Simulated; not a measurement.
# Charge state −1 of N_Si in Si (Fd-3m), part 2 of 2

Wanted: the geometry of N_Si at charge −1 in Si (Fd-3m), and the states that it brings. We take a cell of 72 host atoms with 1 Si taken out and 1 N put in.

Plane-wave PAW DFT, PBEsol; relaxation and single points of a defect supercell at fixed charge in a uniform background.

So far: Set-up; Geometry, PBEsol.

## (3) Levels and charges at this geometry

Level of this step: plane-wave PAW DFT, PBEsol; single point of a charged defect supercell on the structure relaxed with PBEsol.

This run also reports how far each state near the gap is spread.

File qm1.point/input.yaml:

```yaml
crystal:
  checkpoint: "../qm1.relax.run"
  host: checkpoint
total_charge: -1
basis:
  ecutwfc: 420
  xc_grid: 2
hamiltonian:
  xc: pbesol
kpoints:
  mp_grid: { grid: [1, 1, 1], shift: [0.25, 0.25, 0.25] }
scf:
  occupations: { method: fixed }
  max_iter: 60
output:
  forces: true
  eigenvalues: true
  charged_corrections:
    epsilon: 13.29
    static_epsilon: 13.29
    defect_position: [0.583333, 0.583333, 0.4375]
  eigenstates: { localisation: true }
  populations: true
  band_densities: [{ bands: [v1, v1] }, { bands: [c1, c1] }]
  write_density: true
  write_potential: true
  volumetric_format: npy
checkpoint:
  read: "../qm1.relax.run"
  write: "../qm1.point.run"
  compress: false
  write_wavefunctions: false
  write_every: 100000
```

The run is started by

```bash
> dft run input.yaml --threads 4 --pin off --max-ram 6594MiB --backend cpu --events-out ev --progress --plain --runs-dir out
```

Numbers of over 12 decimals in the logs are rounded to 6 here.

The program printed:

```text
[...]
crystal.checkpoint: the structure is that of <dir>, a `relax` run, at its step 6: its result, under pbesol at a charge of -1 e; 72 atoms read, 0 with a starting moment; crystal.structure_sha256 for this input is
[...]
Crystal: 72 atoms, lattice volume = 1443.893 Å³
Basis set: ecut = 420 eV, 28153 PW (Γ), exchange–correlation on 160×160×216 points (8 copies of the dense FFT grid, shifted against one another)
Bands: 217, of which v1, the nominal top of the filled ones, is band 145 counted from 1 (144 counted from 0)
Symmetry: 1 space group operations
[...]
k-points: 1
[...]
SCF iter   1: F=—  HF=-44493.812960 eV  |F-HF|=—  |Δ(HF+E_count)|=         —  Δρ=1.52e-6  dr2=3.65e-8  ethr=3.98e-11  ⟨swp⟩=3.0  Hψ=503  notcnv=0
[...]
SCF iter   2: F=-44493.812960 eV  HF=-44493.812960 eV  |F-HF|=2.39e-9  |Δ(HF+E_count)|=   3.50e-9  Δρ=9.27e-7  dr2=1.20e-8  ethr=1.26e-11  ⟨swp⟩=9.0  Hψ=1035  notcnv=0
SCF 1 converged in 2 iterations: F = -44493.812960 eV  dr2 = 1.20e-8
[...]
SCF converged after 2 iterations
Free energy (F): -44493.812960 eV
[...]
Internal energy: -44493.812960 eV  (E = F + TS)
E sigma→0 (E₀):  -44493.812960 eV
Fermi energy:    6.254599 eV
[...]
--- Forces (eV/Å), atoms counted from 1 ---
  atom   1  Si    -0.00181743    -0.00215910     0.00000356
  atom   2  Si    -0.00009132     0.00022814    -0.00019361
  [... 10 atoms left out ...]
  atom  13  Si     0.00074515    -0.00273812    -0.00167255
  [... 15 atoms left out ...]
  atom  29  Si    -0.00071154     0.00045342    -0.00222581
  [... 5 atoms left out ...]
  atom  35  N     -0.01085793     0.01509321    -0.00678135
  atom  36  Si    -0.00104044     0.00119098    -0.00006339
  atom  37  Si     0.00229666     0.00222803    -0.00000299
  atom  38  Si    -0.00372610    -0.00378142     0.00327573
  [... 2 atoms left out ...]
  atom  41  Si    -0.00159699    -0.00035758     0.00103767
  [... 2 atoms left out ...]
  atom  44  Si     0.00765849    -0.00491534     0.00816223
  [... 12 atoms left out ...]
  atom  57  Si    -0.00046936    -0.00250072     0.00096745
  [... 2 atoms left out ...]
  atom  60  Si     0.00617582    -0.00650979    -0.00477186
  [... 12 atoms left out ...]
  max |Σ_I F_I| component: 1.87e-5 eV/Å
--- Charged-cell corrections in eV (Makov–Payne, q = -1.000 e, ε = 13.290) ---
[...]
E_corr1          = +0.136236  (monopole, q²α_M/2εL)
[...]
--- Band table (eV) ---
[...]
--- Löwdin populations: 72 sites ---
  site symbol       q [e]
     0     Si      3.9732
     1     Si      3.9733
  [... 10 atoms left out ...]
    12     Si      3.9794
  [... 15 atoms left out ...]
    28     Si      3.9793
  [... 5 atoms left out ...]
    34      N      5.7862
    35     Si      3.7524
    36     Si      3.9905
    37     Si      3.7128
  [... 2 atoms left out ...]
    40     Si      3.9791
  [... 2 atoms left out ...]
    43     Si      3.7557
  [... 12 atoms left out ...]
    56     Si      3.9786
  [... 2 atoms left out ...]
    59     Si      3.7610
  [... 12 atoms left out ...]
  spilling = 0.009501 (of n_electrons = 290.000000)
--- Band densities, each state counted as filled ---
  window                                       electrons  max residual (eV)  cut levels
  bands: [v1, v1]                               2.000000            9.0e-10           0
  bands: [c1, c1]                               2.000000             9.2e-5           0
```

Run time: 14 s. Hardware: 4 threads of Arm Neoverse V2, shared host; peak memory 1.9 GiB.

States next to the filling edge at the first k-point, on the run's own zero (eigenstates.tsv). The participation number counts the atoms that a state is spread over, of 72; bands count from 0.

```tsv
spin	band	energy (eV)	occupation	participation	largest share on	share
both	139	5.280	2.00	65.6	Si71	0.02
both	140	5.368	2.00	67.8	Si66	0.02
both	141	5.520	2.00	64.1	Si3	0.02
both	142	5.894	2.00	68.1	Si6	0.02
both	143	5.927	2.00	68.4	Si19	0.02
both	144	6.255	2.00	23.1	N35	0.09
both	145	6.795	0.00	70.0	Si36	0.02
both	146	7.002	0.00	70.1	Si36	0.02
both	147	7.202	0.00	69.7	Si36	0.02
both	148	7.392	0.00	50.1	Si60	0.04
both	149	7.476	0.00	57.0	Si38	0.04
```

Under PBEsol at one point at (¼, ¼, ¼), the highest filled state is spread over 23 of 72 atoms, and the lowest empty one, 0.54 eV above it, is spread over 70 of 72 atoms.

Löwdin populations of the atoms near the centre, and their excess over far atoms of the same element, which can also hold differences between inequivalent host sites (the log counts sites from 0):

```tsv
atom	distance from the centre (Å)	electrons	excess
N35	0.02	5.786	-
Si38	1.96	3.713	-0.264
Si36	2.00	3.752	-0.224
Si44	2.03	3.756	-0.221
Si60	2.03	3.761	-0.215
Si13	3.69	3.979	0.003
Si29	3.69	3.979	0.003
Si41	3.70	3.979	0.003
```

Smooth density of the highest filled band in the ac plane at fractional y = 0.583, through the centre, with atoms of Si and N within 0.45 Å of it.

Ten steps, logarithmic in the rise over the least value, from '_' (0.00 Å⁻³) to '@' (0.19 Å⁻³), each cell a mean:
```
__________..........________..::----....____________....________
....__________________________..::::..________________________..
..______________....::::::..............________________________
______....::............::::::::::::....________________________
______..::----::..__________............________________________
________..::::::..________........______________________________
__________......______....::----==::..__________________________
____________________....::::----==--..__________________________
__________________________..........____________________________
____________________......::::------::::::....______....________
____________________..::::--============----::..____......______
____________________..::::::::::..::----------::..____......____
....::........______..::----::..==**####==::------::..__....__..
--------------::......::--====----##@@@@%%==::====--::____....::
::--======------::::::::::--==++==--++****==..--==--::__::::::::
....::------::::::::::::::..::--==++==--....::--==--....::::--::
..__________..........::::::......--------::::::--::__..::::::::
..____________________......::::::..__..............____::::::::
____________________________..::::::..____________________......
....__________________________......____........____________....
------::..__________........::::::::::..____........________..::
::::--::..________________......::::::::..____________________..
____________________________________........____________________
____________........______....::::..________________..__________
```
Columns run along a (11.5 Å), rows up along c (15.4 Å). Atoms in or near the plane, at fractional coordinates: Si at (0.25, 0.19), Si at (0.26, 0.44), Si at (0.26, 0.68), Si at (0.25, 0.94), Si at (0.59, 0.19), N at (0.58, 0.44), Si at (0.58, 0.68), Si at (0.58, 0.94), Si at (0.91, 0.20), Si at (0.91, 0.44), Si at (0.92, 0.69), Si at (0.92, 0.93).

Smooth density of the lowest empty band in the ac plane at fractional y = 0.583, through the centre, with atoms of Si and N within 0.45 Å of it.

Ten steps, logarithmic in the rise over the least value, from '_' (0.01 × 1e-2 Å⁻³) to '@' (1.37 × 1e-2 Å⁻³), each cell a mean:
```
--::::--++**++--++++++====++**####++--==++++==----------::--++++
**==..__::==++==--++++==::..--++****====++++==::..__..--==--++**
**++==::..::--==++++++++======++++**********++====----==++******
++==--::::::--========----==**##%%####******++======++++++++++++
----------::::--========--::::++##%%####**++====--::::==++++====
--::--==++++==..::==++++++++++==--++******++========--..::--==--
--....--++****==::==++++++********====++++==----====++==----====
++==::..::==++==--==****++====++++==--======::....::======--==**
**++++++++++++++++++++++==--::::==++######**++--....--==++******
++======++******++++==--::--==**##%%%%%%%%##**++==--==++++++****
====--::::--++++++==::..__..--++##%%@@%%##**++==--::::--==++++++
==++++++==--..::----......::::::--**######**++==--::::....--====
==++++******++------..__::--====##%%%%%%##++==--::..::------====
++==++++++++++======++==--++**++++@@@@@@%%++==++++==::--====++**
**++++++==::::++##%%%%##++++**####++==--======**####**++++**####
++========::--++**%%%%##**==++##%%%%%%**++----++**####**++==++++
::....::::..::==++********++----++##%%##**++==----==++====--::::
..__..--==--..::==++++++++******++==++****++==------::....::::::
--....::==++++----====----==++####**========------======::--++==
**==::__::==++==--==++==::..::==****++====--::____::--======**##
##**++==::..--==++****++====++****######**++==::....::==++**####
**++++++======++++++++======++**%%%%%%####**++==----==++++******
======--::..--++++++++======--==**######****++==------==++++++++
==--========::--++++++++++++**++====++****++++====--::__--======
```
Columns run along a (11.5 Å), rows up along c (15.4 Å). Atoms in or near the plane, at fractional coordinates: Si at (0.25, 0.19), Si at (0.26, 0.44), Si at (0.26, 0.68), Si at (0.25, 0.94), Si at (0.59, 0.19), N at (0.58, 0.44), Si at (0.58, 0.68), Si at (0.58, 0.94), Si at (0.91, 0.20), Si at (0.91, 0.44), Si at (0.92, 0.69), Si at (0.92, 0.93).

Electrostatic potential energy in the ac plane at fractional y = 0.583, through the centre, with atoms of Si and N within 0.45 Å of it. With pseudopotentials it is smooth inside the atoms' cores, unlike the true potential.

Values in eV, 13 rows by 16 columns, each cell a mean:
```
  5   8  -1 -39 -36   0   8   5 -25 -42 -10   7   7  -8 -42 -25
  0   0  -5  -4 -15  -2   2  -5  -1 -13 -10   3  -4  -3  -9 -19
  9   7  -1   1   7   9   8   2   1   7   9   9   5   0   4   8
  7   9   4 -21 -20   3   9   5 -20 -24   1   9   7  -9 -32 -12
  0   1  -1 -11 -36 -16   4   1  -8 -33 -19   3  -1  -2 -21 -28
  8   4  -5   1   6   6   5 -12 -14   3   6   7   1  -3   5   7
  9   9   3 -16 -11   6   9   7  -6  -9   7   9   7  -8 -17   1
  3   3   2 -19 -43 -14   3  -4  -8 -33  -9   1  -2  -6 -37 -31
  6   2  -7   2   4   4   6  -6 -11   3   8   4  -7  -1   5   4
  9   8   2  -8   1   9   9   6  -6  -6   6   9   6  -6 -10   5
  4   5   1 -34 -44  -5   6   4 -17 -47 -22   5   5 -10 -43 -28
  5  -1  -7   2  -3   2   3  -7  -2   1   0   4  -4  -6   2   1
  9   8   3   0   6   9   9   5   0   5   9   9   7   1   3   8
```
Columns run along a (11.5 Å; values clipped at the 3rd and 97th percentile), rows up along c (15.4 Å). Atoms in or near the plane, at fractional coordinates: Si at (0.25, 0.19), Si at (0.26, 0.44), Si at (0.26, 0.68), Si at (0.25, 0.94), Si at (0.59, 0.19), N at (0.58, 0.44), Si at (0.58, 0.68), Si at (0.58, 0.94), Si at (0.91, 0.20), Si at (0.91, 0.44), Si at (0.92, 0.69), Si at (0.92, 0.93).

From the caveats of place-levels on the PBEsol run of this state at one point at (¼, ¼, ¼), each cut to its opening words:

- charge −1: how wide its charge is, is not read beside other atoms or cores, and a band state would take no correction

## (4) Summary of results

| Quantity | Value |
| --- | --- |
| charge | −1 |
| total moment | none, the run has no spin polarisation |
| energy gained in the first finished relaxation of this state as set up | 3.26 eV, from the randomly displaced start |
| largest displacement from the ideal sites | 0.39 Å |
| neighbours of N35 | Si 1.96, Si 2.02, Si 2.03, Si 2.03, Si 3.69, Si 3.69, Si 3.70, Si 3.71, Si 3.71, Si 3.74, Si 3.75 Å |
| correction by place-levels, image charge and alignment (PBEsol) | 0.16 eV |
| move of N35 off its site | 0.02 Å |
| highest filled state at the first k-point | spread over 23 of 72 atoms |
| lowest empty state at the first k-point | 0.54 eV above it, spread over 70 of 72 atoms |

**Reading.** At charge −1 the cell relaxes by 3.26 eV from its start (a figure that depends in part on that start) in its first finished relaxation; after the last one (PBEsol) atoms stand up to 0.39 Å from the ideal sites; at the first k-point the highest filled state is spread over 23 of 72 atoms and the lowest empty one lies 0.54 eV above it. place-levels (PBEsol) holds charge −1 at 0 μB, and puts (0/−1) at 0.23 eV above the valence top, with a gap of 0.43 eV. The energy fell by 3.259 eV from the randomly displaced start; against the sites as typed, Si38 ends farthest off, by 0.39 Å, once the mean shift is taken out. Limits: one k-point off the zone centre stands for the whole zone; PBEsol makes the gap too small and tends to spread out bound carriers.

[Logs are printed without paths, hosts, clocks, repeated set-up lines and the standing remarks that a program may print on its own settings, such as how far it seeks lower states.]

[Hosts, paths, dates, database ids (printed as entryN), source tags and the programs' standing remarks are cut or masked in the printed files.]

[A defect's name tells the site on which it was built; relaxed atoms can leave that site.]

[For some hosts the program warned that the k-mesh of the response run may be too coarse for force constants and the static dielectric constant; such warnings are not shown here.]
